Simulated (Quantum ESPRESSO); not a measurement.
# ZnSe (Stilleite): phonons by level of theory, part 2 of 5

How much do the vibrations of ZnSe (Stilleite) move from one level of theory to another?

Quantum ESPRESSO 7.5; DFT LDA, scalar-relativistic, plane waves, JTH PAW pseudopotentials.

So far. Step 2 (A probe with smearing): A gap of 1.0 eV opens on this mesh, so the crystal is taken as an insulator; the start stands at -2.4 GPa. Step 4 (Self-consistent run for the response): The cell stands at 0.036 GPa, close enough for phonons.

## (5) Zone-centre response

At q = 0 one unit cell holds all displacements; symmetry groups them into irreducible representations that are solved one by one. The response to a field gives ε∞ and the Born charges, which polar modes need.

Input file ph.in:

```
phonons
 &inputph
    prefix='x',
    outdir='./tmp',
    fildyn='g.dyn',
    tr2_ph=1.0d-18,
    epsil=.true.,
 /
0.000000000000 0.000000000000 0.000000000000
```

Command:

```console
$ OMP_NUM_THREADS=1 mpirun -n 4 ph.x -nk 4 -in ph.in > ph.out
```

The log of the run:

```text
[banners, grids, parts of the stress and lines that vanish by symmetry left out]
[banner, memory and clock lines left out]
Program PHONON v.7.5

     ./tmp/x.save/

     file Zn.upf: wavefunction(s)  0S 0P 0P 3D 0D renormalized
     file Se.upf: wavefunction(s)  0S 4P 0P renormalized

     IMPORTANT: XC functional enforced from input :
     Exchange-correlation= PW
                           (   1   4   0   0   0   0   0)
     Any further DFT definition will be discarded
     Please, verify this is what you really want

     G-vector sticks info

     Check: negative core charge=   -0.000006

     negative rho (up, down):  5.633E-04 0.000E+00
     Reading collected, re-writing distributed wavefunctions in ./tmp/

     Number and degeneracy of irreps per q-point
       N         xq(1)         xq(2)         xq(3)   N irreps
       1   0.000000000   0.000000000   0.000000000       2
        3   3

     Calculation of q =    0.0000000   0.0000000   0.0000000

     phonons

     bravais-lattice index     =            2
     lattice parameter (alat)  =      10.5184  a.u.
     unit-cell volume          =     290.9321 (a.u.)^3
     number of atoms/cell      =            2
     number of atomic types    =            2
     kinetic-energy cut-off    =      50.0000  Ry
     charge density cut-off    =     250.0000  Ry
     convergence threshold     =      1.0E-18
     beta                      =       0.7000
     number of iterations used =            4
     Exchange-correlation= PW
                           (   1   4   0   0   0   0   0)

     celldm(1)=   10.51842  celldm(2)=    0.00000  celldm(3)=    0.00000
     celldm(4)=    0.00000  celldm(5)=    0.00000  celldm(6)=    0.00000

     crystal axes: (cart. coord. in units of alat)
               a(1) = ( -0.5000  0.0000  0.5000 )
               a(2) = (  0.0000  0.5000  0.5000 )
               a(3) = ( -0.5000  0.5000  0.0000 )

     reciprocal axes: (cart. coord. in units 2 pi/alat)
               b(1) = ( -1.0000 -1.0000  1.0000 )
               b(2) = (  1.0000  1.0000  1.0000 )
               b(3) = ( -1.0000  1.0000 -1.0000 )

     Atoms inside the unit cell:

     Cartesian axes

     site n.  atom      mass           positions (alat units)
        1  Zn     65.3800   tau(    1) = (    0.00000    0.00000    0.00000  )
        2  Se     78.9710   tau(    2) = (   -0.25000    0.25000    0.25000  )

     Computing dynamical matrix for
                    q = (   0.0000000   0.0000000   0.0000000 )

     25 Sym.Ops. (with q -> -q+G )

     G cutoff =  700.6182  (  19579 G-vectors)     FFT grid: ( 40, 40, 40)
     G cutoff =  560.4945  (  13851 G-vectors)  smooth grid: ( 36, 36, 36)
     number of k points=    29
                       cart. coord. in units 2pi/alat
        k(    1) = (   0.0000000   0.0000000   0.0000000), wk =   0.0039062
        k(    2) = (  -0.1250000   0.1250000  -0.1250000), wk =   0.0312500
        k(    3) = (  -0.2500000   0.2500000  -0.2500000), wk =   0.0312500
        [... further k-points left out ...]

     PseudoPot. # 1 for Zn read from file:
     ./pseudo/Zn.upf
     Pseudo is Projector augmented-wave + core cor, Zval = 12.0
     Shape of augmentation charge: SINC**2
     Using radial grid of 1049 points,  6 beta functions with:
                l(1) =   0
                l(2) =   0
                l(3) =   1
                l(4) =   1
                l(5) =   2
                l(6) =   2
     Q(r) pseudized with 0 coefficients

     PseudoPot. # 2 for Se read from file:
     ./pseudo/Se.upf
     Pseudo is Projector augmented-wave + core cor, Zval =  6.0
     Shape of augmentation charge: BESSEL
     Using radial grid of 1059 points,  4 beta functions with:
                l(1) =   0
                l(2) =   0
                l(3) =   1
                l(4) =   1
     Q(r) pseudized with 0 coefficients

     Mode symmetry, T_d (-43m)  point group:

     Electric field:
     Dielectric constant
     Born effective charges as d Force / d E

     Atomic displacements:
     There are    2 irreducible representations

     Representation     1      3 modes -  To be done

     Representation     2      3 modes -  To be done

     Alpha used in Ewald sum =   2.5000

     negative rho (up, down):  5.633E-04 0.000E+00

     Electric Fields Calculation

      iter #   1   av.it.:   7.6
      thresh= 1.000E-02 alpha_mix =  0.700 |ddv_scf|^2 =  1.003E-07

      iter #   2   av.it.:  13.5
      thresh= 3.168E-05 alpha_mix =  0.700 |ddv_scf|^2 =  6.143E-09

      iter #   3   av.it.:  13.5
      thresh= 7.838E-06 alpha_mix =  0.700 |ddv_scf|^2 =  6.225E-11

      iter #   4   av.it.:  14.0
      thresh= 7.890E-07 alpha_mix =  0.700 |ddv_scf|^2 =  8.609E-13

      iter #   5   av.it.:  13.8
      thresh= 9.278E-08 alpha_mix =  0.700 |ddv_scf|^2 =  4.246E-14

      iter #   6   av.it.:  13.4
      thresh= 2.060E-08 alpha_mix =  0.700 |ddv_scf|^2 =  7.294E-17

      iter #   7   av.it.:  14.9
      thresh= 8.540E-10 alpha_mix =  0.700 |ddv_scf|^2 =  4.074E-18

      iter #   8   av.it.:  15.1
      thresh= 2.018E-10 alpha_mix =  0.700 |ddv_scf|^2 =  1.143E-20

     End of electric fields calculation

          Dielectric constant in cartesian axis

          (       8.143581121       0.000000000       0.000000000 )
          (       0.000000000       8.143581121      -0.000000000 )
          (       0.000000000      -0.000000000       8.143581121 )

          Effective charges (d Force / dE) in cartesian axis without acoustic sum rule applied (asr)

           atom    1  Zn    Mean Z*:        1.98689
      Ex  (        1.98689       -0.00000        0.00000 )
      Ey  (        0.00000        1.98689        0.00000 )
      Ez  (        0.00000        0.00000        1.98689 )
           atom    2  Se    Mean Z*:       -2.03501
      Ex  (       -2.03501       -0.00000       -0.00000 )
      Ey  (       -0.00000       -2.03501       -0.00000 )
      Ez  (        0.00000        0.00000       -2.03501 )

          Effective charges Sum: Mean:       -0.04812
             -0.04812       -0.00000        0.00000
             -0.00000       -0.04812        0.00000
              0.00000       -0.00000       -0.04812

          Effective charges (d Force / dE) in cartesian axis with asr applied:
           atom    1  Zn    Mean Z*:        2.01095
      E*x (        2.01095        0.00000        0.00000 )
      E*y (        0.00000        2.01095        0.00000 )
      E*z (        0.00000       -0.00000        2.01095 )
           atom    2  Se    Mean Z*:       -2.01095
      E*x (       -2.01095       -0.00000       -0.00000 )
      E*y (       -0.00000       -2.01095       -0.00000 )
      E*z (        0.00000        0.00000       -2.01095 )

     Representation #   1 modes #   1   2   3

     Self-consistent Calculation

      iter #   1   av.it.:   7.1
      thresh= 1.000E-02 alpha_mix =  0.700 |ddv_scf|^2 =  7.272E-08

      iter #   2   av.it.:  13.8
      thresh= 2.697E-05 alpha_mix =  0.700 |ddv_scf|^2 =  3.209E-09

      iter #   3   av.it.:  13.7
      thresh= 5.665E-06 alpha_mix =  0.700 |ddv_scf|^2 =  1.368E-10

      iter #   4   av.it.:  13.8
      thresh= 1.170E-06 alpha_mix =  0.700 |ddv_scf|^2 =  7.748E-13

      iter #   5   av.it.:  14.1
      thresh= 8.802E-08 alpha_mix =  0.700 |ddv_scf|^2 =  1.802E-14

      iter #   6   av.it.:  14.2
      thresh= 1.342E-08 alpha_mix =  0.700 |ddv_scf|^2 =  3.114E-16

[...]
End of self-consistent calculation

     Convergence has been achieved

     Representation #   2 modes #   4   5   6

     Self-consistent Calculation

[...]
iter #   2   av.it.:  14.3
      thresh= 1.395E-04 alpha_mix =  0.700 |ddv_scf|^2 =  2.651E-08

      iter #   3   av.it.:  14.1
      thresh= 1.628E-05 alpha_mix =  0.700 |ddv_scf|^2 =  6.706E-10

      iter #   4   av.it.:  14.2
      thresh= 2.590E-06 alpha_mix =  0.700 |ddv_scf|^2 =  3.414E-11

      iter #   5   av.it.:  14.3
      thresh= 5.843E-07 alpha_mix =  0.700 |ddv_scf|^2 =  2.733E-13

      iter #   6   av.it.:  14.9
      thresh= 5.228E-08 alpha_mix =  0.700 |ddv_scf|^2 =  2.460E-15

      iter #   7   av.it.:  14.4
      thresh= 4.960E-09 alpha_mix =  0.700 |ddv_scf|^2 =  1.202E-16

      iter #   8   av.it.:  14.4
      thresh= 1.096E-09 alpha_mix =  0.700 |ddv_scf|^2 =  5.229E-19

     End of self-consistent calculation

     Convergence has been achieved

     Number of q in the star =    1
     List of q in the star:
          1   0.000000000   0.000000000   0.000000000

          Dielectric constant in cartesian axis

          (       8.143581121       0.000000000       0.000000000 )
          (       0.000000000       8.143581121      -0.000000000 )
          (       0.000000000      -0.000000000       8.143581121 )

          Effective charges (d Force / dE) in cartesian axis without acoustic sum rule applied (asr)

           atom    1  Zn    Mean Z*:        1.98689
      Ex  (        1.98689       -0.00000        0.00000 )
      Ey  (        0.00000        1.98689        0.00000 )
      Ez  (        0.00000        0.00000        1.98689 )
           atom    2  Se    Mean Z*:       -2.03501
      Ex  (       -2.03501       -0.00000       -0.00000 )
      Ey  (       -0.00000       -2.03501       -0.00000 )
      Ez  (        0.00000        0.00000       -2.03501 )

          Effective charges Sum: Mean:       -0.04812
             -0.04812       -0.00000        0.00000
             -0.00000       -0.04812        0.00000
              0.00000       -0.00000       -0.04812

          Effective charges (d Force / dE) in cartesian axis with asr applied:
           atom    1  Zn    Mean Z*:        2.01095
      E*x (        2.01095        0.00000        0.00000 )
      E*y (        0.00000        2.01095        0.00000 )
      E*z (        0.00000       -0.00000        2.01095 )
           atom    2  Se    Mean Z*:       -2.01095
      E*x (       -2.01095       -0.00000       -0.00000 )
      E*y (       -0.00000       -2.01095       -0.00000 )
      E*z (        0.00000        0.00000       -2.01095 )

     Diagonalizing the dynamical matrix

     q = (    0.000000000   0.000000000   0.000000000 )

 **************************************************************************
     freq (    1) =       0.126150 [THz] =       4.207901 [cm-1]
     freq (    2) =       0.126150 [THz] =       4.207901 [cm-1]
     freq (    3) =       0.126150 [THz] =       4.207901 [cm-1]
     freq (    4) =       6.571971 [THz] =     219.217343 [cm-1]
     freq (    5) =       6.571971 [THz] =     219.217343 [cm-1]
     freq (    6) =       6.571971 [THz] =     219.217343 [cm-1]
 **************************************************************************

     Mode symmetry, T_d (-43m)  point group:

     freq (   1-   3) =          4.2  [cm-1]   --> T_2  G_15 P_4   I+R
     freq (   4-   6) =        219.2  [cm-1]   --> T_2  G_15 P_4   I+R
```

Elapsed: 64 s, on 4 MPI ranks of Intel Xeon at 2.60GHz (Ice Lake), shared host; 4.2 min of CPU time.

This step gave:

| Property | Result |
| --- | --- |
| miss of the charge sum rule | 0.04812 e |
| largest acoustic frequency at the zone centre before the sum rule | 4.21 cm⁻¹ |
| highest optical zone-centre mode (no LO-TO term) | 219.2 cm⁻¹ |
| lowest optical zone-centre mode | 219.2 cm⁻¹ |
| mean high-frequency dielectric constant | 8.144 |
| largest Born charge in size (third of the trace) | 2.035 e |

Born charge (rows field, columns displacement), before the sum rule (e), principal values of the symmetric part by kind of site:

| atom | atoms with these values | low | middle | high | mean |
| --- | --- | --- | --- | --- | --- |
| Zn1 | 1 | 1.99 | 1.99 | 1.99 | 1.99 |
| Se2 | 1 | -2.04 | -2.04 | -2.04 | -2.04 |

In full for Se2:

```
-2.04  0.00  0.00
 0.00 -2.04  0.00
 0.00  0.00 -2.04
```

High-frequency dielectric tensor:

```
8.14 0.00 0.00
0.00 8.14 0.00
0.00 0.00 8.14
```

The acoustic modes at Γ come out as far as 4.2 cm⁻¹ from zero, where they should vanish, a small numerical error; the Born charges miss their sum rule by 0.048 e, which is fair.

## (6) Zone-centre analysis

A rigid shift of the crystal must cost nothing, but grids and finite bases break this; the acoustic sum rule is imposed before the matrix is diagonalised again. With Born charges the intensities follow, and the static dielectric tensor.

Input file dynmat.in:

```
 &input
    fildyn='g.dyn',
    asr='simple',
    fileig='dynmat.eig',
    lperm=.true.,
 /
```

Command:

```console
$ dynmat.x -in dynmat.in > dynmat.out
```

The log of the run:

```text
[banner, memory and clock lines left out]
Program DYNMAT v.7.5

     Reading Dynamical Matrix from file g.dyn
     ...Force constants read
     ...epsilon and Z* read
     A direction for q was not specified:TO-LO splitting will be absent

     Polarizability (A^3 units)
     multiply by 0.295754 for Clausius-Mossotti correction
        24.507623    0.000000    0.000000
         0.000000   24.507623   -0.000000
         0.000000   -0.000000   24.507623

     IR activities are in (D/A)^2/amu units

# mode   [cm-1]    [THz]      IR
    1     -0.00   -0.0000    0.0000
    2      0.00    0.0000    0.0000
    3      0.00    0.0000    0.0000
    4    219.17    6.5705    2.6084
    5    219.17    6.5705    2.6084
    6    219.17    6.5705    2.6084

Electronic dielectric permittivity tensor (relative, adimensional)
         8.143581    0.000000    0.000000
         0.000000    8.143581   -0.000000
         0.000000   -0.000000    8.143581

 ... with zone-center polar mode contributions
        10.830029   -0.000000    0.000000
        -0.000000   10.830029   -0.000000
         0.000000   -0.000000   10.830029
```

It took 0.61 s on 1 thread.

Numbers from this step:

- mean static dielectric constant: 10.83

Unit eigenvectors of the mass-weighted matrix after the sum rule; no LO-TO term. Modes at Γ, with each element's share of the kinetic energy:

| mode | frequency (cm⁻¹) | symmetry | Zn % | Se % |
| --- | --- | --- | --- | --- |
| 1 | 0.0 | acoustic | 45 | 55 |
| 2 | 0.0 | acoustic | 45 | 55 |
| 3 | 0.0 | acoustic | 45 | 55 |
| 4 | 219.2 | T2 | 55 | 45 |
| 5 | 219.2 | T2 | 55 | 45 |
| 6 | 219.2 | T2 | 55 | 45 |

Displacements in mode 6 (219.2 cm⁻¹), the largest set to 1:
```
Zn1  0.00  0.00  1.00
Se2  0.00  0.00 -0.83
```

Degenerate modes summed, no LO-TO term. Lines of the infrared spectrum (strongest = 100):

| position (cm⁻¹) | lines merged | label | IR intensity, relative |
| --- | --- | --- | --- |
| 219 | 3 | T2 | 100 |

Static dielectric tensor (ions relaxed, fixed cell):

```
10.83  0.00  0.00
 0.00 10.83  0.00
 0.00  0.00 10.83
```

The rule moves no optical mode by more than 0.1 cm⁻¹.

## (7) The LO-TO splitting (1 0 0)

A longitudinal polar mode sets up a macroscopic field that stiffens it; the term hangs on the direction from which q goes to zero.

Input file dynmat.in:

```
 &input
    fildyn='g.dyn',
    asr='simple',
    fileig='dynmat.eig',
    q(1)=1.0,
    q(2)=0.0,
    q(3)=0.0,
 /
```

Command:

```console
$ dynmat.x -in dynmat.in > dynmat.out
```

The log of the run:

```text
[banner, memory and clock lines left out]
Program DYNMAT v.7.5

     Reading Dynamical Matrix from file g.dyn
     ...Force constants read
     ...epsilon and Z* read

     Polarizability (A^3 units)
     multiply by 0.295754 for Clausius-Mossotti correction
        24.507623    0.000000    0.000000
         0.000000   24.507623   -0.000000
         0.000000   -0.000000   24.507623

     IR activities are in (D/A)^2/amu units

# mode   [cm-1]    [THz]      IR
    1      0.00    0.0000    0.0000
    2      0.00    0.0000    0.0000
    3      0.00    0.0000    0.0000
    4    219.17    6.5705    2.6084
    5    219.17    6.5705    2.6084
    6    252.75    7.5772    2.6084
```

It took 0.59 s on 1 thread.

Read from the output:

```yaml
highest_mode_moved_by_the_lo_to_term: 252.8 cm⁻¹
```

Zone-centre frequencies as printed; negative means imaginary. Modes:

| mode | frequency (cm⁻¹) |
| --- | --- |
| 1 | 0 |
| 2 | 0 |
| 3 | 0 |
| 4 | 219.2 |
| 5 | 219.2 |
| 6 | 252.8 |

The field moves one mode, from 219 to 253 cm⁻¹; the others stay.

## (8) Relaxation, PBE, JTH PAW

Each level has its own equilibrium cell, and frequencies belong to that cell.

The potential files change with the level, under the same file names as before.

This step: DFT PBE, scalar-relativistic, plane waves, JTH PAW pseudopotentials (Quantum ESPRESSO 7.5).

Input file relax.in:

```
 &control
    calculation='vc-relax',
    prefix='x',
    outdir='./tmp',
    pseudo_dir='./pseudo',
    tprnfor=.true.,
    tstress=.true.,
    forc_conv_thr=2.0d-05,
    etot_conv_thr=1.0d-07,
    nstep=40,
 /
 &system
    ibrav=2,
    celldm(1)=10.51842125,
    nat=2,
    ntyp=2,
    ecutwfc=60,
    ecutrho=300.0,
    occupations='fixed',
    nbnd=11,
 /
 &electrons
    conv_thr=1.0d-11,
    mixing_beta=0.7,
    electron_maxstep=100,
 /
 &ions
 /
 &cell
    press_conv_thr=0.2,
 /
ATOMIC_SPECIES
 Zn     65.3800  Zn.upf
 Se     78.9710  Se.upf
ATOMIC_POSITIONS crystal
 Zn     0.000000000   0.000000000   0.000000000
 Se     0.250000000   0.250000000   0.250000000
K_POINTS automatic
 8 8 8 0 0 0
```

Command:

```console
$ OMP_NUM_THREADS=1 mpirun -n 4 pw.x -nk 4 -in relax.in > relax.out
```

The log of the run:

```text
[banners, grids, parts of the stress and lines that vanish by symmetry left out]
[banner, memory and clock lines left out]
Program PWSCF v.7.5

[...]
kinetic-energy cutoff     =      60.0000  Ry
     charge density cutoff     =     300.0000  Ry
     scf convergence threshold =      1.0E-11
[...]
energy convergence thresh.=      1.0E-07
     force convergence thresh. =      2.0E-05
     press convergence thresh. =      2.0E-01
     Exchange-correlation= SLA PW PBX PBC
                           (   1   4   3   4   0   0   0)
[...]
24 Sym. Ops. (no inversion) found
[...]
number of k points=    29
[...]
End of self-consistent calculation
[...]
highest occupied, lowest unoccupied level (ev):     6.8029    8.3136
!    total energy              =    -433.26257418 Ry
[...]
convergence has been achieved in  11 iterations
[...]
24 Sym. Ops. (no inversion) found
[...]
number of k points=    29
[...]
c_bands:  1 eigenvalues not converged
     c_bands:  1 eigenvalues not converged
     c_bands:  1 eigenvalues not converged
     c_bands:  1 eigenvalues not converged
     c_bands:  1 eigenvalues not converged
     c_bands:  1 eigenvalues not converged
     c_bands:  1 eigenvalues not converged
[...]
End of self-consistent calculation
[...]
highest occupied, lowest unoccupied level (ev):     5.6190    6.7662
!    total energy              =    -433.26796202 Ry
[...]
convergence has been achieved in  13 iterations
[...]
atom    1 type  1   force =     0.00000000   -0.00000000    0.00000000
     atom    2 type  2   force =     0.00000000    0.00000000    0.00000000
     Total force =     0.000000     Total SCF correction =     0.000000
[...]
total   stress  (Ry/bohr**3)                   (kbar)     P=        0.00
[...]
XML data file, charge density, pseudopotentials, collected wavefunctions
```

Run time: 82 s. Hardware: 4 MPI ranks; 5.5 min of CPU time.

The steps of the relaxation:

| step | energy less that of the first step (eV) | largest force (eV/Å) | pressure (GPa) | volume (Å³) |
| --- | --- | --- | --- | --- |
| 1 | 0.0000 | 0.0000 | 6.26 | 43.11 |
| 2 | -0.0432 | 0.0000 | 3.76 | 44.50 |
| 3 | -0.0680 | 0.0000 | 1.40 | 46.07 |
| 4 | -0.0727 | 0.0000 | 0.14 | 47.05 |
| 5 | -0.0727 | 0.0000 | 0.01 | 47.16 |
| 6 | -0.0727 | 0.0000 | 0.00 | 47.17 |
| 7 | -0.0733 | 0.0000 | 0.00 | 47.17 |

| conventional cell, symmetrised | before | after | change |
| --- | --- | --- | --- |
| a (Å) | 5.566 | 5.735 | +3.0 % |
| b (Å) | 5.566 | 5.735 | +3.0 % |
| c (Å) | 5.566 | 5.735 | +3.0 % |
| volume (Å³/atom) | 21.56 | 23.58 | +9.4 % |

The relaxed structure:

```
Zn Se
1.0
    -2.86771    0.00000    2.86771
     0.00000    2.86771    2.86771
    -2.86771    2.86771    0.00000
Zn Se
1 1
Cartesian
  0.0000 0.0000 0.0000
  -1.4339 1.4339 1.4339
```

Read from the output:

```
volume per atom   : 23.58 Å³
pressure          : 0 GPa
gap on the k-mesh : 1.147 eV
```

The volume changes by +9.4 % from the cell with which this run began.

(Continued in part 3 of 5.)

[Host names and launcher messages were left out of these logs when they were recorded.]

[Logs are printed without paths, hosts, clocks, repeated set-up lines and the standing remarks that a program may print on its own settings, such as how far it seeks lower states.]

[Hosts, paths, dates, database ids (printed as entryN), source tags and the programs' standing remarks are cut or masked in the printed files.]
